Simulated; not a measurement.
## Monolayer T-TiS2, strain +1 %: surface electronic structure

How far below the vacuum do the levels of monolayer T-TiS2, strain +1 % lie, and where along the normal do they sit?

Method: DFT, PBEsol, plane-wave PAW, scalar-relativistic; PAW set soft_1.

## Step 1: Starting point

The cell holds 3 atoms: 2 S and 1 Ti. Cell: a = 3.446 Å, b = 3.446 Å, c = 17.848 Å, α = 90.0°, β = 90.0°, γ = 120.0°. It derives from TiS2. How the cell was made: sheets cut from a layered crystal; 1 sheet; biaxial strain (%): 1. Regions: L1, 1 atom (1 S); L2, 1 atom (1 Ti); L3, 1 atom (1 S). Vacuum lies along c.

## Step 2: Relaxation

Levels and vacuum steps follow bond lengths, so the atoms are relaxed first. A dispersion term is on.

Input file input.yaml:

```yaml
crystal:
  lattice:
    - [3.44612, 0.0, 0.0]
    - [-1.72306, 2.9844274648, 0.0]
    - [0.0, 0.0, 17.8475]
  atoms:
    - { symbol: S, position: [0.333333333, 0.666666667, 0.579773077] }
    - { symbol: Ti, position: [0.0, 0.0, 0.5] }
    - { symbol: S, position: [0.666666667, 0.333333333, 0.420226923] }
kpoints:
  mp_grid: { grid: [6, 6, 1] }
scf:
  occupations: { method: fermi_dirac, width: 0.02 }
  n_extra_bands: 8
hamiltonian:
  xc: pbesol
  pseudopotentials: { kind: paw, paw: { folder: soft_1 }, xc_functional: pbe }
  dispersion: d3bj
output:
  forces: true
  write_potential: true
  volumetric_format: []
relax:
  f_tol: 0.03
  max_steps: 45
```

Run with:

```
> dft run input.yaml --threads 4 --pin off --max-ram 11264MiB --backend cpu --events-out ev --progress --plain --runs-dir out
```

Numbers of over 12 decimals in the logs are rounded to 6 here.

The program printed:

```text
scf.n_extra_bands = 8 over 12 filled bands (N_el = 24.0): the run solves 20 bands
Engine: dft, x86_64-unknown-linux-gnu
Pseudopotentials: kind: paw
Pseudopotential: S, paw, valence charge 6, recommended cutoff 420 eV (normal), soft_1/S.paw
Pseudopotential: Ti, paw, valence charge 12, recommended cutoff 420 eV (normal), soft_1/Ti.paw
Functional definition: PBEsol
  exchange = pbesol_x
  correlation = pbesol_c
Crystal: 3 atoms, lattice volume = 183.556 Å³
Basis set: ecut = 420 eV, 3551 PW (Γ), exchange–correlation on 48×48×240 points (8 copies of the dense FFT grid, shifted against one another)
Bands: 20, of which v1, the nominal top of the filled ones, is band 12 counted from 1 (11 counted from 0)
Symmetry: 12 space group operations
Space group: P-3m1 (ITA 164), of the structure as read, at distance tolerance 5.7e-5 Å
k-points: 7 of 36
Non-local potential: S, projectors of the file, l = 0: 2, l = 1: 2, l = 2: 1
Non-local potential: Ti, projectors of the file, l = 0: 3, l = 1: 2, l = 2: 3, l = 3: 1
PAW form: soft (Blöchl's): semilocal exchange-correlation on the pseudo side does not see the compensation charge
PAW frozen core: S, regenerated for the run's functional, and the local potential with it (the file was generated under x = pbe(κ = 0.804, μ = 0.219515), c = pbe(β = 0.066725))
PAW frozen core: Ti, regenerated for the run's functional, and the local potential with it (the file was generated under x = pbe(κ = 0.804, μ = 0.219515), c = pbe(β = 0.066725))
PAW one-centre angular grid: S, 110 points (default); XC on 64 Gauss nodes
PAW one-centre angular grid: Ti, 590 points (default); XC on 64 Gauss nodes
Initial density: superposition of atomic densities (neutral atoms: chi_scale 0, normalization atom)
Initial wavefunctions: pseudopotential atomic-orbital guess
Functional: x = pbesol(κ = 0.804, μ = 0.123457), c = pbesol(β = 0.046)
SCF iter   1: F=—  HF=-4249.191940 eV  |F-HF|=—  |Δ(HF+E_count)|=         —  Δρ=4.15e-2  dr2=4.09e0  ethr=3.10e-3  ⟨swp⟩=10.4  Hψ=1072  notcnv=0
preconditioner: auto → none  [insulator: Δε(μ)=1.074 eV  Ē_g=9.896 eV  σ=0.020 eV  W_gap=1.00  n_scr=10 (ndim 8)  ℏωp=11.0 eV  f_vac=0.628  D(μ)=0.00/eV (n_scr^D=0)  ε∞_Penn≈2.2]
SCF iter   2: F=—  HF=-4250.494827 eV  |F-HF|=—  |Δ(HF+E_count)|=    1.30e0  Δρ=9.88e-2  dr2=3.37e1  ethr=3.10e-3  ⟨swp⟩=4.1  Hψ=415  notcnv=0  defer=21  recentre
preconditioner: auto → LDOS  [insulator: Δε(μ)=0.178 eV  Ē_g=8.516 eV  σ=0.020 eV  W_gap=0.59  n_scr=10 (ndim 8)  ℏωp=11.0 eV  f_vac=0.638  D(μ)=5.46/eV (n_scr^D=42)  ε∞_Penn≈2.7  β→1.0]
SCF iter   3: F=—  HF=-4248.560862 eV  |F-HF|=—  |Δ(HF+E_count)|=    1.93e0  Δρ=2.66e-2  dr2=1.70e0  ethr=3.10e-3  ⟨swp⟩=3.6  Hψ=319  notcnv=0  defer=19
SCF iter   4: F=—  HF=-4248.201483 eV  |F-HF|=—  |Δ(HF+E_count)|=   3.59e-1  Δρ=3.72e-3  dr2=3.39e-2  ethr=3.10e-3  ⟨swp⟩=3.0  Hψ=291  notcnv=0  defer=21
SCF iter   5: F=—  HF=-4248.198026 eV  |F-HF|=—  |Δ(HF+E_count)|=   3.46e-3  Δρ=1.60e-3  dr2=6.88e-3  ethr=1.41e-4  ⟨swp⟩=2.9  Hψ=222  notcnv=0  defer=21
SCF iter   6: F=—  HF=-4248.197437 eV  |F-HF|=—  |Δ(HF+E_count)|=   5.89e-4  Δρ=3.26e-4  dr2=1.37e-4  ethr=2.87e-5  ⟨swp⟩=2.1  Hψ=189  notcnv=0  defer=21
SCF iter   7: F=—  HF=-4248.197406 eV  |F-HF|=—  |Δ(HF+E_count)|=   3.11e-5  Δρ=1.86e-4  dr2=5.81e-5  ethr=5.71e-7  ⟨swp⟩=2.4  Hψ=203  notcnv=0  defer=21
SCF iter   8: F=-4248.197390 eV  HF=-4248.197396 eV  |F-HF|=6.39e-6  |Δ(HF+E_count)|=   9.64e-6  Δρ=5.87e-5  dr2=8.32e-6  ethr=9.38e-8  ⟨swp⟩=11.7  Hψ=1082  notcnv=0
SCF 1 converged in 8 iterations: F = -4248.197390 eV  dr2 = 8.32e-6
  greatest PAW one-centre occupation: 0.998 electrons in one spin orbital (limit 2), on the Ti atom at site 1 (counted from 0), in its partial waves of l = 0
relax step   1: F+E_penalty+E_count = -4248.19738969 eV  Δ(F+E_penalty+E_count) = +0.000e0 eV  max|allowed force component| = 5.222e-1 eV/Å  Δτ_max = 0.0000 Å  (8 SCF iters, dr2 threshold 2.25e-5 eV, accepted)
Initial density: handed on by an earlier stage of this run
Initial wavefunctions: those handed on with the density
iter 1 solved again at ethr=9.34e-5 eV; its pass at ethr=3.10e-3 eV (dr2=2.24e-2 eV) is discarded
SCF iter   1: F=—  HF=-4248.225375 eV  |F-HF|=—  |Δ(HF+E_count)|=         —  Δρ=2.24e-3  dr2=2.49e-2  ethr=9.34e-5  ⟨swp⟩=2.1  Hψ=636  notcnv=0  defer=19
preconditioner: auto → LDOS  [insulator: Δε(μ)=0.147 eV  Ē_g=9.179 eV  σ=0.020 eV  W_gap=0.95  n_scr=10 (ndim 8)  ℏωp=11.0 eV  f_vac=0.649  D(μ)=0.33/eV (n_scr^D=2)  ε∞_Penn≈2.4  β→1.0]
SCF iter   2: F=—  HF=-4248.230554 eV  |F-HF|=—  |Δ(HF+E_count)|=   5.18e-3  Δρ=3.04e-3  dr2=5.75e-2  ethr=9.34e-5  ⟨swp⟩=4.0  Hψ=288  notcnv=0  defer=19  recentre
preconditioner: auto → none  [insulator: Δε(μ)=0.230 eV  Ē_g=9.234 eV  σ=0.020 eV  W_gap=0.99  n_scr=10 (ndim 8)  ℏωp=11.0 eV  f_vac=0.649  D(μ)=0.04/eV (n_scr^D=0)  ε∞_Penn≈2.4  β→0.5]
SCF iter   3: F=—  HF=-4248.221626 eV  |F-HF|=—  |Δ(HF+E_count)|=   8.93e-3  Δρ=5.63e-4  dr2=9.98e-4  ethr=9.34e-5  ⟨swp⟩=2.9  Hψ=217  notcnv=0  defer=19
SCF iter   4: F=—  HF=-4248.221500 eV  |F-HF|=—  |Δ(HF+E_count)|=   1.26e-4  Δρ=2.05e-4  dr2=1.34e-4  ethr=4.16e-6  ⟨swp⟩=2.0  Hψ=218  notcnv=0  defer=19
SCF iter   5: F=-4248.221490 eV  HF=-4248.221488 eV  |F-HF|=1.83e-6  |Δ(HF+E_count)|=   1.20e-5  Δρ=4.57e-5  dr2=3.19e-6  ethr=7.10e-8  ⟨swp⟩=12.0  Hψ=1082  notcnv=0
SCF 2 converged in 5 iterations: F = -4248.221490 eV  dr2 = 3.19e-6
relax step   2: F+E_penalty+E_count = -4248.22149008 eV  Δ(F+E_penalty+E_count) = -2.410e-2 eV  max|allowed force component| = 1.211e-1 eV/Å  Δτ_max = 0.0572 Å  (5 SCF iters, dr2 threshold 1.70e-5 eV, accepted)
SCF iter   1: F=—  HF=-4248.222899 eV  |F-HF|=—  |Δ(HF+E_count)|=         —  Δρ=4.94e-4  dr2=1.22e-3  ethr=3.34e-5  ⟨swp⟩=3.0  Hψ=362  notcnv=0  defer=19
preconditioner: auto → LDOS  [insulator: Δε(μ)=0.161 eV  Ē_g=9.156 eV  σ=0.020 eV  W_gap=0.96  n_scr=10 (ndim 8)  ℏωp=11.0 eV  f_vac=0.647  D(μ)=0.23/eV (n_scr^D=2)  ε∞_Penn≈2.4  β→1.0]
SCF iter   2: F=—  HF=-4248.223249 eV  |F-HF|=—  |Δ(HF+E_count)|=   3.50e-4  Δρ=8.65e-4  dr2=4.01e-3  ethr=5.08e-6  ⟨swp⟩=3.1  Hψ=312  notcnv=0  defer=19  recentre
SCF iter   3: F=—  HF=-4248.222719 eV  |F-HF|=—  |Δ(HF+E_count)|=   5.30e-4  Δρ=1.23e-4  dr2=6.00e-5  ethr=5.08e-6  ⟨swp⟩=2.0  Hψ=200  notcnv=0  defer=19
SCF iter   4: F=—  HF=-4248.222693 eV  |F-HF|=—  |Δ(HF+E_count)|=   2.57e-5  Δρ=1.99e-5  dr2=1.23e-6  ethr=2.50e-7  ⟨swp⟩=2.1  Hψ=184  notcnv=0  defer=19
SCF iter   5: F=-4248.222693 eV  HF=-4248.222693 eV  |F-HF|=3.60e-8  |Δ(HF+E_count)|=   1.15e-7  Δρ=4.34e-6  dr2=4.20e-8  ethr=3.82e-9  ⟨swp⟩=11.9  Hψ=922  notcnv=0
SCF 3 converged in 5 iterations: F = -4248.222693 eV  dr2 = 4.20e-8
relax step   3: F+E_penalty+E_count = -4248.22269335 eV  Δ(F+E_penalty+E_count) = -1.203e-3 eV  max|allowed force component| = 3.016e-3 eV/Å  Δτ_max = 0.0103 Å  (5 SCF iters, dr2 threshold 9.17e-7 eV, accepted)
iter 1 solved again at ethr=1.76e-10 eV; its pass at ethr=3.10e-3 eV (dr2=4.22e-8 eV) is discarded
SCF iter   1: F=—  HF=-4248.222665 eV  |F-HF|=—  |Δ(HF+E_count)|=         —  Δρ=4.24e-6  dr2=4.21e-8  ethr=1.76e-10  ⟨swp⟩=1.0  Hψ=448  notcnv=0  defer=19
preconditioner: auto → LDOS  [insulator: Δε(μ)=0.153 eV  Ē_g=9.155 eV  σ=0.020 eV  W_gap=0.96  n_scr=10 (ndim 8)  ℏωp=11.0 eV  f_vac=0.647  D(μ)=0.29/eV (n_scr^D=2)  ε∞_Penn≈2.4  β→1.0]
SCF iter   2: F=-4248.222693 eV  HF=-4248.222693 eV  |F-HF|=5.74e-8  |Δ(HF+E_count)|=   2.85e-5  Δρ=3.43e-6  dr2=7.06e-8  ethr=1.75e-10  ⟨swp⟩=11.3  Hψ=869  notcnv=0
SCF 4 converged in 2 iterations: F = -4248.222693 eV  dr2 = 7.06e-8
relax step   4: F+E_penalty+E_count = -4248.22269332 eV  Δ(F+E_penalty+E_count) = +3.310e-8 eV  max|allowed force component| = 2.827e-3 eV/Å  Δτ_max = 0.0000 Å  (2 SCF iters, accepted)
NSCF: frozen V_eff on 7 k-points
the band table was solved once a step of the walk had ended and its energy, with any forces and stress, was formed, with the checks that follow a solve (1320 applications of the Hamiltonian). They found nothing against the state; the energy, forces and stress were not computed again (output.eigenvalues in the input reference)
SCF converged after 2 iterations
Free energy (F): -4248.222693 eV
Harris-Foulkes:  -4248.222693 eV  (|F-HF|=5.74e-8)
Internal energy: -4248.222124 eV  (E = F + TS)
E sigma→0 (E₀):  -4248.222409 eV
Entropy (-TS):   -0.000569 eV (-0.190 meV/atom)
Fermi energy:    -1.571548 eV
--- Per-component energies (eV) ---
  E_band       = -439.500934
  E_kinetic    = 488.942608
  E_local      = -10587.289440  (includes V_loc(G=0)·N_el)
  E_nonlocal   = 129.387494
  E_hartree    = 5014.696126
  E_xc         = -291.056494
  E_vxc        = -309.785101  (∫ρ·V_xc dr)
  E_paw        = -2200.175982  (= ΣΔE_a)
  E_vpaw       = -190.166555  (= ΣTr[D̂ρ^β])
  E_aug_tail   = -0.000076  (compensation charges beyond the density's cutoff)
  E_ewald      = 3197.614832
  E_disp       = -0.604475  (pairwise vdW)
  E_core_change = 0.263283  (= ΣΔE_core)
  E_smearing   = -0.000569  (= −TS)
  E_closure    = -0.000000  (closes the sum)
  Σ components = -4248.222693   (vs F -4248.222693, Δ=0.00e0)
--- Forces (eV/Å), atoms counted from 1 ---
  atom   1  S     -0.00000000    -0.00000000    -0.00282680
  atom   2  Ti     0.00000000    -0.00000000     0.00000000
  atom   3  S     -0.00000000     0.00000000     0.00282680
  max |Σ_I F_I| component: 1.85e-17 eV/Å
--- Band table (eV; the first three rows and the last of 7) ---
  k-point 0: bands = [... 8 lower, -4.5528, -2.8604, -1.6436, -1.6436, -1.2543, -1.2543, -0.4514, 2.1095, ... 4 higher]
  k-point 1: bands = [... 8 lower, -4.4383, -3.4396, -2.5453, -2.4174, -1.0875, -0.4298, -0.0662, 1.3377, ... 4 higher]
  k-point 2: bands = [... 8 lower, -4.7683, -4.3410, -3.0768, -2.9152, -1.3612, -0.1792, 0.1369, 1.7355, ... 4 higher]
  k-point 6: bands = [... 8 lower, -5.6595, -4.1709, -3.9313, -3.9313, -0.6752, -0.0356, -0.0356, 1.6154, ... 4 higher]
--- Relaxed structure (4 steps of the walk, 4 accepted, 0 SCFs on fresh bases) ---
  F+E_penalty+E_count = -4248.22269332 eV   max|allowed force component| = 2.827e-3 eV/Å
  atoms:
    - { symbol: S, position: [0.333333, 0.666667, 0.577142] }
    - { symbol: Ti, position: [0, 0, 0.5] }
    - { symbol: S, position: [0.666667, 0.333333, 0.422858] }
```

The job ended after 2.4 s (4 threads of Intel Xeon Platinum 8259CL at 2.50GHz (Skylake/Cascade Lake), shared host; peak memory 0.67 GiB; 7.5 s of CPU time).

Step by step:

```csv
step,energy less that of the first step (eV),largest force component (eV/Å)
1,0.0000,0.5222
2,-0.0241,0.1211
3,-0.0253,0.0030
4,-0.0253,0.0028
```

The run keeps the 12 symmetry operations that it works with, so distortions that break them were not tested.

The atoms that moved most (Å):

```csv
atom,dx,dy,dz,length
S1,0.000,0.000,-0.047,0.047
S3,0.000,0.000,0.047,0.047
```

The relaxed structure:

```cif
data_structure
_symmetry_space_group_name_H-M 'P 1'
_symmetry_Int_Tables_number 1
_cell_length_a 3.4461
_cell_length_b 3.4461
_cell_length_c 17.8475
_cell_angle_alpha 90.000
_cell_angle_beta 90.000
_cell_angle_gamma 120.000
_cell_volume 183.56
loop_
_atom_site_label
_atom_site_type_symbol
_atom_site_fract_x
_atom_site_fract_y
_atom_site_fract_z
_atom_site_occupancy
S1 S 0.33333 0.66667 0.57714 1
Ti2 Ti 0.00000 0.00000 0.50000 1
S3 S 0.66667 0.33333 0.42286 1
```

A gap read on the k-mesh alone can miss the band edges.

This step gave:

```
free energy                                                         : -4248.2227 eV
energy at zero smearing                                             : -4248.2224 eV
smearing term TS                                                    : 5.69e-4 eV
Fermi energy                                                        : -1.572 eV
symmetry operations                                                 : 12
gap on the k-mesh                                                   : 0.1525 eV
ionisation potential, upper face                                    : 5.880 eV
upper vacuum level less the lowest empty level (Kohn–Sham affinity) : 5.727 eV
ionisation potential, lower face                                    : 5.880 eV
```

The relaxation ends 8.4 meV an atom lower, with a largest force component of 0.0028 eV/Å.

## Step 3: Bands by layer

The main run: bands along the zone's path, the projected DOS and the planar potential.

Input file input.yaml:

```yaml
crystal:
  lattice:
    - [3.4461200002, 0.0, 0.0]
    - [-1.7230600001, 2.9844274646, 0.0]
    - [0.0, 0.0, 17.8475]
  atoms:
    - { symbol: S, position: [0.3333333333, 0.6666666667, 0.5771415301] }
    - { symbol: Ti, position: [0.0, 0.0, 0.5] }
    - { symbol: S, position: [0.6666666667, 0.3333333333, 0.4228584699] }
kpoints:
  mp_grid: { grid: [12, 12, 1] }
scf:
  occupations: { method: fermi_dirac, width: 0.02 }
  n_extra_bands: 8
hamiltonian:
  xc: pbesol
  pseudopotentials: { kind: paw, paw: { folder: soft_1 }, xc_functional: pbe }
output:
  forces: true
  write_potential: true
  volumetric_format: []
  dos:
    projected: true
    de: 0.05
    e_range: [-30, 12]
    method: { smearing: { sigma: 0.12, scheme: gaussian } }
  eigenstates:
    kpoints:
      - [0.33333333, 0.33333333, 0.0]
      - [0.31666667, 0.31666667, 0.0]
      - [0.3, 0.3, 0.0]
      - [0.28333333, 0.28333333, 0.0]
      - [0.26666667, 0.26666667, 0.0]
      - [0.25, 0.25, 0.0]
      # [... 40 more points ...]
      - [0.36666667, 0.26666667, 0.0]
      - [0.35, 0.3, 0.0]
    e_range: [-8.0, 6.0]
    unfold:
      supercell_matrix: [[1, 0, 0], [0, 1, 0], [0, 0, 1]]
      layers:
        axis: 3
        edges: [0.198738, 0.442144, 0.466382, 0.533618, 0.557856, 0.801262]
```

The program printed:

```text
[...]
Crystal: 3 atoms, lattice volume = 183.556 Å³
Basis set: ecut = 420 eV, 3551 PW (Γ), exchange–correlation on 48×48×240 points (8 copies of the dense FFT grid, shifted against one another)
Bands: 20, of which v1, the nominal top of the filled ones, is band 12 counted from 1 (11 counted from 0)
Symmetry: 12 space group operations
[...]
k-points: 19 of 144
[...]
SCF iter   1: F=—  HF=-4248.624260 eV  |F-HF|=—  |Δ(HF+E_count)|=         —  Δρ=4.09e-2  dr2=3.92e0  ethr=3.10e-3  ⟨swp⟩=11.0  Hψ=3005  notcnv=0
[...]
SCF iter   8: F=-4247.644638 eV  HF=-4247.644638 eV  |F-HF|=5.78e-8  |Δ(HF+E_count)|=   5.36e-7  Δρ=7.58e-6  dr2=9.91e-8  ethr=4.17e-10  ⟨swp⟩=20.8  Hψ=3775  notcnv=0
SCF 1 converged in 8 iterations: F = -4247.644638 eV  dr2 = 9.91e-8
[...]
NSCF: frozen V_eff on 48 k-points
WARN: The input density's exchange-correlation potential varies sharply where the density is thin. Do not read a vacuum level from v_tot or v_xc, or from such a field of the output density. On a cell that repeats whose density bears no net charge and no dipole along the vacuum's axis use v_es (v_loc + v_h of the components); under efield.dipole_correction with no amplitude use v_es + v_field, which holds any external [...]
SCF converged after 8 iterations
Free energy (F): -4247.644638 eV
[...]
Internal energy: -4247.644534 eV  (E = F + TS)
E sigma→0 (E₀):  -4247.644586 eV
Entropy (-TS):   -0.000105 eV (-0.035 meV/atom)
Fermi energy:    -1.571664 eV
[...]
--- Forces (eV/Å), atoms counted from 1 ---
  atom   1  S     -0.00000000    -0.00000000     0.05002917
  atom   2  Ti     0.00000000    -0.00000000     0.00000000
  atom   3  S     -0.00000000     0.00000000    -0.05002917
  max |Σ_I F_I| component: 1.85e-17 eV/Å
--- Band table (eV; the first three rows and the last of 19) ---
  k-point 0: bands = [... 8 lower, -4.5504, -2.8668, -1.6532, -1.6532, -1.2355, -1.2355, -0.4333, 2.1159, ... 4 higher]
  k-point 1: bands = [... 8 lower, -4.5176, -2.6763, -2.3462, -2.0577, -1.0422, -0.8448, -0.2933, 1.7981, ... 4 higher]
  k-point 2: bands = [... 8 lower, -4.4364, -3.4424, -2.5464, -2.4239, -1.0721, -0.4185, -0.0504, 1.3477, ... 4 higher]
  k-point 18: bands = [... 8 lower, -5.6635, -4.1771, -3.9323, -3.9323, -0.6531, -0.0199, -0.0199, 1.6294, ... 4 higher]
```

Wall time 3.8 s (4 threads); peak memory 0.7 GiB; 13 s of CPU time.

In the SCF lines HF is the Harris–Foulkes energy and dr2 the Hartree energy of the density residual, in eV; the loop may stop once dr2 is under the threshold and the program's other checks hold. Hψ counts applications of the Hamiltonian.

This step gave:

```yaml
free_energy: -4247.6446 eV
energy_at_zero_smearing: -4247.6446 eV
gap_on_the_k_mesh: 0.1765 eV
zero_of_energy: valence-band maximum
share_of_occupied_states_in_no_projected_shell: 0.0095 of the occupied states in the window
ionisation_potential_upper_face: 5.889 eV
upper_vacuum_level_less_the_lowest_empty_level_kohn_sham_affinity: 5.713 eV
ionisation_potential_lower_face: 5.889 eV
```

A(k,E), total over k along the path and E. Zero: valence-band maximum.

Ten even steps from '_' (0.02 eV⁻¹) to '@' (3.05 eV⁻¹), each cell a mean:
```
========--==++****==::..__..::========--....______..--======
......::::::::......__________............__________........
----::::::------::....______....::------------------::::----
##%%%%%%##**++++++++==--::--==++********************########
++++++++++++++++******++==++****==::::......::::::::--==++++
..........::::----==++%%@@%%**========--::::::::--==--::....
______________......::**@@##::......::::::------::..________
____________..::----****--++**==--::......__....____________
________..--==--++%%%%==--==####****++==::........__________
__....----::::--====::::::::::==::--==**####**++++--......__
==++++--::--======..____....__..--......::--====++##**++++==
@@%%####****++==::::::::::::::::--++------==++++++++**##%%@@
::--==##%%**++======**######**======**++******++++**##++--::
::--==--::==++======--......--====--====--::........::==--::
@@**====**##**##++--..........::++****++================**@@
++****++==::......--------------::..::----::........::==++++
........______________......____________::----::------::....
____________________________________________..::::..________
____________________________________________________________
____________________________________________________________
____________________________________________________________
____________________________________________________________
```
Columns: k along the path (Å⁻¹) from 0 to 2.88; rows upwards: E (eV) from -7.62 to 3.2.

A(k,E), top over k along the path and E. Zero: valence-band maximum.

Values in eV⁻¹, 12 rows by 16 columns, each cell a mean:
```
0.13 0.14 0.16 0.22 0.23 0.13 0.06 0.09 0.18 0.17 0.09 0.04 0.03 0.06 0.13 0.13
0.12 0.12 0.13 0.14 0.15 0.11 0.07 0.09 0.15 0.17 0.12 0.07 0.04 0.05 0.09 0.12
0.08 0.11 0.15 0.19 0.24 0.29 0.24 0.28 0.24 0.14 0.08 0.05 0.04 0.08 0.11 0.08
0.02 0.03 0.04 0.07 0.09 0.19 0.61 0.38 0.14 0.13 0.14 0.14 0.14 0.10 0.04 0.02
0.04 0.05 0.17 0.31 0.42 0.63 0.33 0.52 0.56 0.46 0.30 0.15 0.13 0.07 0.04 0.04
0.28 0.34 0.28 0.29 0.36 0.15 0.13 0.12 0.26 0.20 0.35 0.51 0.54 0.53 0.38 0.28
0.62 0.59 0.62 0.43 0.29 0.23 0.28 0.26 0.24 0.41 0.36 0.44 0.45 0.51 0.61 0.62
0.39 0.36 0.35 0.48 0.34 0.19 0.11 0.14 0.27 0.39 0.42 0.29 0.27 0.26 0.34 0.40
0.48 0.44 0.33 0.15 0.16 0.22 0.22 0.22 0.20 0.16 0.26 0.27 0.20 0.23 0.37 0.47
0.04 0.05 0.03 0.02 0.02 0.03 0.03 0.03 0.02 0.02 0.04 0.13 0.23 0.20 0.10 0.05
0.02 0.02 0.01 0.01 0.01 0.01 0.01 0.01 0.01 0.01 0.01 0.02 0.02 0.02 0.02 0.02
0.01 0.01 0.01 0.01 0.01 0.01 0.01 0.01 0.01 0.01 0.01 0.01 0.01 0.01 0.01 0.01
```
Columns: k along the path (Å⁻¹) from 0 to 2.88; rows upwards: E (eV) from -7.62 to 3.2.

[end of part 1 of 2]

[Logs are printed without paths, hosts, clocks, repeated set-up lines and the standing remarks that a program may print on its own settings, such as how far it seeks lower states.]

[Hosts, paths, dates, database ids (printed as entryN), source tags and the programs' standing remarks are cut or masked in the printed files.]

[Maps of the electrostatic potential energy from the program leave out the sawtooth potential of an applied field or a dipole correction, so their vacuum need not be flat; work functions include it.]
